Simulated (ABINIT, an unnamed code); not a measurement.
# Quasiparticle gap of MgF2 (Sellaite) in ABINIT, part 2 of 3

Wanted: ground state, empty states, screening and self-energy for MgF2 (Sellaite).

ABINIT 10.8.3; PBE and many-body steps on it, plane waves. Known limits of the many-body steps: not at the basis limit; coarse k mesh.

So far. Step 2 (Ground state): The gap is direct, at Γ.

## (3) Bands along the symmetry lines

Level of this step: DFT, PBE, plane waves, norm-conserving pseudopotentials (ABINIT).

The cheap functional maps the bands first; the places of the edges decide which points the dearer methods must see.

File run.abi:

```
acell 3*1.0 Angstrom
rprim 
  4.625000000000 0.000000000000 0.000000000000
  0.000000000000 4.625000000000 0.000000000000
  0.000000000000 0.000000000000 3.052000000000
ntypat 2
znucl 12 9
natom 6
typat 1 1 2 2 2 2
xred 
  0.000000000000 0.000000000000 0.000000000000
  0.500000000000 0.500000000000 0.500000000000
  0.303000000000 0.303000000000 0.000000000000
  0.197000000000 0.803000000000 0.500000000000
  0.697000000000 0.697000000000 0.000000000000
  0.803000000000 0.197000000000 0.500000000000
pp_dirpath "pseudos"
pseudos "Mg.upf, F.upf"
ecut 38
iscf -2
irdden 1
kptopt 0
nkpt 75
kpt 
  0.00000000 0.00000000 0.00000000
  0.00000000 0.06250000 0.00000000
  0.00000000 0.12500000 0.00000000
  0.00000000 0.18750000 0.00000000
  0.00000000 0.25000000 0.00000000
  0.00000000 0.31250000 0.00000000
  0.00000000 0.37500000 0.00000000
  0.00000000 0.43750000 0.00000000
  0.00000000 0.50000000 0.00000000
  0.06250000 0.50000000 0.00000000
  0.12500000 0.50000000 0.00000000
  0.18750000 0.50000000 0.00000000
  0.25000000 0.50000000 0.00000000
  0.31250000 0.50000000 0.00000000
  0.37500000 0.50000000 0.00000000
  0.43750000 0.50000000 0.00000000
  0.50000000 0.50000000 0.00000000
  0.43750000 0.43750000 0.00000000
  0.37500000 0.37500000 0.00000000
  0.31250000 0.31250000 0.00000000
  0.25000000 0.25000000 0.00000000
  0.18750000 0.18750000 0.00000000
  0.12500000 0.12500000 0.00000000
  0.06250000 0.06250000 0.00000000
  0.00000000 0.00000000 0.00000000
  0.00000000 0.00000000 0.06250000
  0.00000000 0.00000000 0.12500000
  0.00000000 0.00000000 0.18750000
  0.00000000 0.00000000 0.25000000
  0.00000000 0.00000000 0.31250000
  0.00000000 0.00000000 0.37500000
  0.00000000 0.00000000 0.43750000
  0.00000000 0.00000000 0.50000000
  0.00000000 0.06250000 0.50000000
  0.00000000 0.12500000 0.50000000
  0.00000000 0.18750000 0.50000000
  0.00000000 0.25000000 0.50000000
  0.00000000 0.31250000 0.50000000
  0.00000000 0.37500000 0.50000000
  0.00000000 0.43750000 0.50000000
  0.00000000 0.50000000 0.50000000
  0.06250000 0.50000000 0.50000000
  0.12500000 0.50000000 0.50000000
  0.18750000 0.50000000 0.50000000
  0.25000000 0.50000000 0.50000000
  0.31250000 0.50000000 0.50000000
  0.37500000 0.50000000 0.50000000
  0.43750000 0.50000000 0.50000000
  0.50000000 0.50000000 0.50000000
  0.43750000 0.43750000 0.50000000
  0.37500000 0.37500000 0.50000000
  0.31250000 0.31250000 0.50000000
  0.25000000 0.25000000 0.50000000
  0.18750000 0.18750000 0.50000000
  0.12500000 0.12500000 0.50000000
  0.06250000 0.06250000 0.50000000
  0.00000000 0.00000000 0.50000000
  0.00000000 0.50000000 0.00000000
  0.00000000 0.50000000 0.06250000
  0.00000000 0.50000000 0.12500000
  0.00000000 0.50000000 0.18750000
  0.00000000 0.50000000 0.25000000
  0.00000000 0.50000000 0.31250000
  0.00000000 0.50000000 0.37500000
  0.00000000 0.50000000 0.43750000
  0.00000000 0.50000000 0.50000000
  0.50000000 0.50000000 0.00000000
  0.50000000 0.50000000 0.06250000
  0.50000000 0.50000000 0.12500000
  0.50000000 0.50000000 0.18750000
  0.50000000 0.50000000 0.25000000
  0.50000000 0.50000000 0.31250000
  0.50000000 0.50000000 0.37500000
  0.50000000 0.50000000 0.43750000
  0.50000000 0.50000000 0.50000000
istwfk *1
nband 31
nbdbuf 2
tolwfr 1e-08
nstep 40
prtwf 0
prtvol 0
indata_prefix "in"
outdata_prefix "out"
tmpdata_prefix "tmp"
```

On the command line:

```sh
OMP_NUM_THREADS=1 mpirun -n 4 abinit run.abi > log
```

Numbers of over 12 decimals in the logs are rounded to 6 here.

Output:

```text
.Version 10.8.3 of ABINIT. v10.8.2 released Aug 2026.

 Symmetries : space group P4_2/m n m (#136); Bravais tP (primitive tetrag.)
[... echo of the input left out ...]
== DATASET  1 ==================================================================
-   mpi_nproc: 4, omp_nthreads: 1 (-1 if OMP is not activated)

--- !DatasetInfo
iteration_state: {dtset: 1, }
dimensions: {natom: 6, nkpt: 75, mband: 31, nsppol: 1, nspinor: 1, nspden: 1, mpw: 4968, }
cutoff_energies: {ecut:  38.0, pawecutdg:  -1.0, }
electrons: {nelect:   4.80000000E+01, charge:   0.00000000E+00, occopt:   1.00000000E+00, tsmear:   1.00000000E-02, }

 Real(R)+Recip(G) space primitive vectors, cartesian coordinates (Bohr,Bohr^-1):
 R(1)=  8.7399833  0.0000000  0.0000000  G(1)=  0.1144167  0.0000000  0.0000000
 R(2)=  0.0000000  8.7399833  0.0000000  G(2)=  0.0000000  0.1144167  0.0000000
 R(3)=  0.0000000  0.0000000  5.7674441  G(3)=  0.0000000  0.0000000  0.1733870
 Unit cell volume ucvol=  4.4055954E+02 bohr^3
 Angles (23,13,12)=  9.00000000E+01  9.00000000E+01  9.00000000E+01 degrees

 getcut: wavevector=  0.0000  0.0000  0.0000  ngfft=  50  50  36
         ecut(hartree)=     38.000   => boxcut(ratio)=   2.06159

--- Pseudopotential description ------------------------------------------------
- Mg Generated using ONCVPSP code by D. R. Hamann
- 12.00000  10.00000  171031                  znucl, zion, pspdat
12 -101130 1 -1 1510                          pspcod,pspxc,lmax,lloc,mmax
     nproj     2     2     0
  pspatm : epsatm=    9.22893308
         --- l  ekb(1:nproj) -->
             0    2.250005   -0.808630
             1   -6.469357   -2.503313
 pspatm: atomic psp has been read  and splines computed

- F Generated using ONCVPSP code by D. R. Hamann
-  9.00000   7.00000  171031                  znucl, zion, pspdat
12 -101130 2 -1 832                           pspcod,pspxc,lmax,lloc,mmax
     nproj     2     2     1
  pspatm : epsatm=    4.87625608
         --- l  ekb(1:nproj) -->
             0    6.519403    1.070094
[...]
2   -2.441503
 pspatm: atomic psp has been read  and splines computed

--------------------------------------------------------------------------------

================================================================================
 prteigrs : about to open file out_EIG
 Non-SCF case, kpt    1 (  0.00000  0.00000  0.00000), residuals and eigenvalues=
  7.90E-09  3.22E-09  2.21E-09  5.28E-09  1.87E-09  3.58E-09  8.69E-09  7.06E-10
  3.42E-09  1.44E-09  5.64E-09  3.27E-09  2.13E-09  4.60E-09  3.68E-09  6.32E-09
  4.52E-09  3.06E-09  1.50E-09  4.99E-09  1.77E-09  1.99E-09  3.33E-09  2.00E-09
  1.68E-09  4.85E-09  8.32E-09  4.51E-09  4.80E-09  1.89E-06  2.80E-09
 -2.6028E+00 -2.6028E+00 -1.3826E+00 -1.3826E+00 -1.3815E+00 -1.3815E+00
 -1.3814E+00 -1.3813E+00 -7.5687E-01 -7.2649E-01 -7.2649E-01 -7.2411E-01
[...]
-4.9024E-02 -4.9024E-02 -1.9680E-02 -1.9680E-02 -1.5197E-02 -1.5197E-02
  4.9354E-01  4.9354E-01  4.9420E-01  4.9420E-01  5.4090E-01  5.4143E-01
  5.5699E-01

--- !ResultsGS
iteration_state: {dtset: 1, }
comment   : Summary of ground state results
lattice_vectors:
- [  8.7399833,   0.0000000,   0.0000000, ]
- [  0.0000000,   8.7399833,   0.0000000, ]
- [  0.0000000,   0.0000000,   5.7674441, ]
lattice_lengths: [   8.73998,    8.73998,    5.76744, ]
lattice_angles: [ 90.000,  90.000,  90.000, ] # degrees, (23, 13, 12)
lattice_volume:   4.4055954E+02
convergence: {deltae:  0.000E+00, res2:  0.000E+00, residm:  9.997E-09, diffor:  0.000E+00, }
etotal    :  -2.17847797E+02
entropy   :   0.00000000E+00
fermie    :   2.49386953E-03
cartesian_stress_tensor: null
pressure_GPa: null
xred      :
- [  0.0000E+00,   0.0000E+00,   0.0000E+00, Mg]
- [  5.0000E-01,   5.0000E-01,   5.0000E-01, Mg]
- [  3.0300E-01,   3.0300E-01,   0.0000E+00,  F]
- [  1.9700E-01,   8.0300E-01,   5.0000E-01,  F]
- [  6.9700E-01,   6.9700E-01,   0.0000E+00,  F]
- [  8.0300E-01,   1.9700E-01,   5.0000E-01,  F]
cartesian_forces: null
force_length_stats: {min: null, max: null, mean: null, }

 Integrated electronic density in atomic spheres:
 ------------------------------------------------
 Atom  Sphere_radius  Integrated_density
[...]
================================================================================

 ----iterations are completed or convergence reached----

 Mean square residual over all n,k,spin=   45.050E-10; max=  99.966E-10
 reduced coordinates (array xred) for    6 atoms
[...]
0.697000000000      0.697000000000      0.000000000000
       0.803000000000      0.197000000000      0.500000000000

 cartesian coordinates (angstrom) at end:
    1      0.000000     0.000000     0.000000
    2      2.312500     2.312500     1.526000
    3      1.401375     1.401375     0.000000
    4      0.911125     3.713875     1.526000
    5      3.223625     3.223625     0.000000
    6      3.713875     0.911125     1.526000
 length scales=  1.889726125908  1.889726125908  1.889726125908 bohr
              =  1.000000000000  1.000000000000  1.000000000000 angstroms
 prteigrs : about to open file out_EIG
 Eigenvalues (hartree) for nkpt=  75  k points:
 kpt#   1, nband= 31, wtk=  1.00000, kpt=  0.0000  0.0000  0.0000 (reduced coord)
[...]
kpt#   2, nband= 31, wtk=  1.00000, kpt=  0.0000  0.0625  0.0000 (reduced coord)
[...]
kpt#   3, nband= 31, wtk=  1.00000, kpt=  0.0000  0.1250  0.0000 (reduced coord)
[...]
kpt#  74, nband= 31, wtk=  1.00000, kpt=  0.5000  0.5000  0.4375 (reduced coord)
[...]
0.48828    0.48828    0.48938    0.48938    0.54825    0.54889    0.56146
 kpt#  75, nband= 31, wtk=  1.00000, kpt=  0.5000  0.5000  0.5000 (reduced coord)
[...]
-0.73211   -0.73211   -0.72582   -0.72582   -0.13499   -0.13499   -0.10798   -0.10798
  -0.05138   -0.05138   -0.04902   -0.04902   -0.01968   -0.01968   -0.01520   -0.01520
   0.49354    0.49354    0.49420    0.49420    0.54090    0.54143    0.55699

== END DATASET(S) ==============================================================
================================================================================

 -outvars: echo values of variables after computation  --------
            nband          31
             nkpt          75
          spgroup         136
 [... the other variables as echoed above ...]

 Calculation completed.
```

Numbers from this step:

| Property | Result |
| --- | --- |
| gap | 7.152 eV |
| k of the valence top | 0, 0, 0 |
| k of the conduction bottom | 0, 0, 0 |
| least direct gap | 7.152 eV |

The gap is 7.152 eV, as in the run before at this level.

The electronic bands at the labelled points (eV, zero at the top of the highest filled band):

```csv
point,band 21,band 22,band 23,band 24,band 25,band 26,band 27,band 28
Γ,-0.74,-0.33,-0.33,0.00,7.15,12.31,12.31,13.82
halfway,-0.82,-0.81,-0.37,-0.14,7.89,11.31,12.70,13.96
X,-0.98,-0.98,-0.38,-0.38,9.55,9.55,13.56,13.56
halfway,-1.07,-1.07,-0.51,-0.51,10.04,10.04,12.75,12.75
M,-0.95,-0.95,-0.77,-0.77,11.25,11.25,11.34,11.34
halfway,-1.06,-0.89,-0.49,-0.27,8.53,11.69,11.76,13.78
Γ,-0.74,-0.33,-0.33,0.00,7.15,12.31,12.31,13.82
halfway,-1.61,-0.52,-0.52,-0.30,8.78,13.54,13.54,14.10
Z,-1.14,-1.14,-0.85,-0.85,11.88,11.88,15.02,15.02
halfway,-0.94,-0.94,-0.76,-0.76,12.17,12.17,14.51,14.51
R,-0.73,-0.73,-0.66,-0.66,12.79,12.79,13.49,13.49
halfway,-0.71,-0.71,-0.57,-0.57,12.95,12.95,13.52,13.52
A,-0.60,-0.60,-0.48,-0.48,13.36,13.36,13.38,13.38
halfway,-0.87,-0.76,-0.70,-0.69,12.36,12.45,14.29,14.54
Z,-1.14,-1.14,-0.85,-0.85,11.88,11.88,15.02,15.02
jump to X,-0.98,-0.98,-0.38,-0.38,9.55,9.55,13.56,13.56
halfway,-0.92,-0.92,-0.47,-0.47,10.71,10.71,14.62,14.62
R,-0.73,-0.73,-0.66,-0.66,12.79,12.79,13.49,13.49
jump to M,-0.95,-0.95,-0.77,-0.77,11.25,11.25,11.34,11.34
halfway,-0.69,-0.69,-0.63,-0.63,12.15,12.15,12.21,12.21
A,-0.60,-0.60,-0.48,-0.48,13.36,13.36,13.38,13.38
```

## (4) Empty states on the mesh, 4×4×4 mesh, 226 bands

The sums over transitions need many empty states on a uniform mesh; this step solves for them.

File run.abi:

```
acell 3*1.0 Angstrom
rprim 
  4.625000000000 0.000000000000 0.000000000000
  0.000000000000 4.625000000000 0.000000000000
  0.000000000000 0.000000000000 3.052000000000
ntypat 2
znucl 12 9
natom 6
typat 1 1 2 2 2 2
xred 
  0.000000000000 0.000000000000 0.000000000000
  0.500000000000 0.500000000000 0.500000000000
  0.303000000000 0.303000000000 0.000000000000
  0.197000000000 0.803000000000 0.500000000000
  0.697000000000 0.697000000000 0.000000000000
  0.803000000000 0.197000000000 0.500000000000
pp_dirpath "pseudos"
pseudos "Mg.upf, F.upf"
ecut 38
ngkpt 4 4 4
nshiftk 1
shiftk 0 0 0
kptopt 1
chksymbreak 0
irdden 1
istwfk *1
nband 226
prtvol 0
optdriver 6
gwr_task "HDIAGO"
paral_kgb 0
occopt 1
indata_prefix "in"
outdata_prefix "out"
tmpdata_prefix "tmp"
```

Output:

```text
[banner, memory and clock lines left out]
.Version 10.8.3 of ABINIT. v10.8.2 released Aug 2026.

 Symmetries : space group P4_2/m n m (#136); Bravais tP (primitive tetrag.)
[... echo of the input left out ...]
== DATASET  1 ==================================================================
-   mpi_nproc: 4, omp_nthreads: 1 (-1 if OMP is not activated)

--- !DatasetInfo
iteration_state: {dtset: 1, }
dimensions: {natom: 6, nkpt: 18, mband: 226, nsppol: 1, nspinor: 1, nspden: 1, mpw: 4960, }
cutoff_energies: {ecut:  38.0, pawecutdg:  -1.0, }
electrons: {nelect:   4.80000000E+01, charge:   0.00000000E+00, occopt:   1.00000000E+00, tsmear:   1.00000000E-02, }

.Using double precision arithmetic; gwpc =  8

- Reading GS density from: in_DEN

--- Pseudopotential description ------------------------------------------------
- Mg Generated using ONCVPSP code by D. R. Hamann
- 12.00000  10.00000  171031                  znucl, zion, pspdat
12 -101130 1 -1 1510                          pspcod,pspxc,lmax,lloc,mmax
     nproj     2     2     0
  pspatm : epsatm=    9.22893308
         --- l  ekb(1:nproj) -->
             0    2.250005   -0.808630
             1   -6.469357   -2.503313
 pspatm: atomic psp has been read  and splines computed

- F Generated using ONCVPSP code by D. R. Hamann
-  9.00000   7.00000  171031                  znucl, zion, pspdat
12 -101130 2 -1 832                           pspcod,pspxc,lmax,lloc,mmax
     nproj     2     2     1
  pspatm : epsatm=    4.87625608
         --- l  ekb(1:nproj) -->
             0    6.519403    1.070094
             1   -3.955629   -1.291931
             2   -2.441503
 pspatm: atomic psp has been read  and splines computed

   1.82221874E+03                                ecore*ucvol(ha*bohr**3)

 Total charge density [el/Bohr^3]
)     Maximum=    3.3910E+00  at reduced coord.    0.4800    0.5400    0.5000
)     Minimum=    2.8704E-03  at reduced coord.    0.5000    0.0000    0.2500
   Integrated=    4.8000E+01

 === KS gaps after direct diagonalization ===
 Direct band gap semiconductor
 Fundamental gap:     7.151 (eV)
   VBM:     0.068 (eV) at k: [ 0.0000E+00,  0.0000E+00,  0.0000E+00]
   CBM:     7.219 (eV) at k: [ 0.0000E+00,  0.0000E+00,  0.0000E+00]
 Direct gap:         7.151 (eV) at k: [ 0.0000E+00,  0.0000E+00,  0.0000E+00]

== END DATASET(S) ==============================================================

 -outvars: echo values of variables after computation  --------
           etotal      0.0000000000E+00
            nband         226
             nkpt          18
          spgroup         136
 [... the other variables as echoed above ...]

 Calculation completed.
```

Numbers from this step:

```yaml
gap: 7.151 eV
k_of_the_valence_top: 0, 0, 0
k_of_the_conduction_bottom: 0, 0, 0
least_direct_gap: 7.151 eV
k_points_computed: 18
lowest_point_of_the_top_converged_band_above_the_valence_top: 113.2804 eV
```

On this mesh the gap is 7.151 eV.

## (5) Screening, 4×4×4 mesh, 218 bands, screening to 217.7 eV

The RPA dielectric matrix is built and inverted for each q.

This step: RPA screening on PBE, plane waves, norm-conserving pseudopotentials.

run.abi: that of step 4 with these lines changed.

```diff
@@ -24,10 +24,11 @@
 chksymbreak 0
-irdden 1
 istwfk *1
-nband 226
-prtvol 0
-optdriver 6
-gwr_task "HDIAGO"
-paral_kgb 0
 occopt 1
+irdwfk 1
+optdriver 3
+nband 218
+ecuteps 8
+inclvkb 2
+awtr 1
+symchi 1
 indata_prefix "in"
```

Output:

```text
.Version 10.8.3 of ABINIT. v10.8.2 released Aug 2026.

 Symmetries : space group P4_2/m n m (#136); Bravais tP (primitive tetrag.)
[... echo of the input left out ...]
== DATASET  1 ==================================================================
-   mpi_nproc: 4, omp_nthreads: 1 (-1 if OMP is not activated)

--- !DatasetInfo
iteration_state: {dtset: 1, }
dimensions: {natom: 6, nkpt: 18, mband: 218, nsppol: 1, nspinor: 1, nspden: 1, mpw: 4960, }
cutoff_energies: {ecut:  38.0, pawecutdg:  -1.0, }
electrons: {nelect:   4.80000000E+01, charge:   0.00000000E+00, occopt:   1.00000000E+00, tsmear:   1.00000000E-02, }

 SCREENING: Calculation of the susceptibility and dielectric matrices

 Based on a program developped by R.W. Godby, V. Olevano, G. Onida, and L. Reining.
 Incorporated in ABINIT by V. Olevano, G.-M. Rignanese, and M. Torrent.
.Using double precision arithmetic ; gwpc =  8

[... cell and pseudopotentials left out ...]
--------------------------------------------------------------------------------

 ==== K-mesh for the wavefunctions ====
 Number of points in the irreducible wedge :    18
[... list of points left out ...]
 Together with 16 symmetry operations and time-reversal symmetry
 yields    64 points in the full Brillouin Zone.

 ==== Q-mesh for the screening function ====
 Number of points in the irreducible wedge :    18
[... list of points left out ...]
 Together with 16 symmetry operations and time-reversal symmetry
 yields    64 points in the full Brillouin Zone.

 setmesh: FFT mesh size selected  =    36x   36x   24
          total number of points  =        31104

 vcoul_init : cutoff-mode = AUXILIARY_FUNCTION
 q-points for optical limit:   1
     1)      0.000010    0.000020    0.000030

- screening: taking advantage of time-reversal symmetry
- Maximum band index for partially occupied states nbvw = 24
- Remaining bands to be divided among processors   nbcw = 194
- Number of bands treated by each node ~48

 Number of electrons calculated from density =   48.0000; Expected =   48.0000
 average of density, n =  0.108952
 r_s =    1.2988
 omega_plasma =   31.8401 [eV]

 calculating chi0 at frequencies [eV] :
  1    0.000000E+00    0.000000E+00
  2    0.000000E+00    3.184006E+01

--------------------------------------------------------------------------------
  q-point number  1        q = ( 0.000000, 0.000000, 0.000000) [r.l.u.]
--------------------------------------------------------------------------------
[... chi0 elements left out ...]
 For q-point:  0.000010 0.000020 0.000030
  dielectric constant =   1.9462
  dielectric constant without local fields =   2.0572

  Average fulfillment of the sum rule on Im[epsilon] for q-point    1 :     65.27  [%]
[... wings left out ...]
  q-point number  2        q = ( 0.250000, 0.000000, 0.000000) [r.l.u.]
--------------------------------------------------------------------------------
[... chi0 elements left out ...]
  Average fulfillment of the sum rule on Im[epsilon] for q-point    2 :     74.63  [%]

 [... 16 further q-points ...]
```

Numbers from this step:

| Property | Result |
| --- | --- |
| ε∞ with local fields, on this mesh, along the program's q direction | 1.946 |
| the same without local fields | 2.057 |
| plasma frequency | 31.84 eV |
| plane waves in the screening matrix | 487 |

Local fields lower ε∞ by 5 %. On a Γ-centred mesh this coarse the value itself is usually too large, while a short band sum pulls it down.

(Continued in part 3 of 3.)

[Paths, hosts, dates, memory and timing lines, banners, echoed tables and standing remarks are left out of the program output.]

[Logs are printed without paths, hosts, clocks, repeated set-up lines and the standing remarks that a program may print on its own settings, such as how far it seeks lower states.]

[Runs of the session that timed out or met a known fault of the program may be left out.]

[Hosts, paths, dates, database ids (printed as entryN), source tags and the programs' standing remarks are cut or masked in the printed files.]

[G0W0 gaps are taken among the corrected bands and points alone; a level outside them can change the order at an edge.]

[Where the unnamed code stands beside ABINIT at settings called matched, ABINIT's density can come from a denser mesh and the files from another edition; pairs whose starting gaps differed by over 0.03 eV were left out, so agreement reads better than it is.]
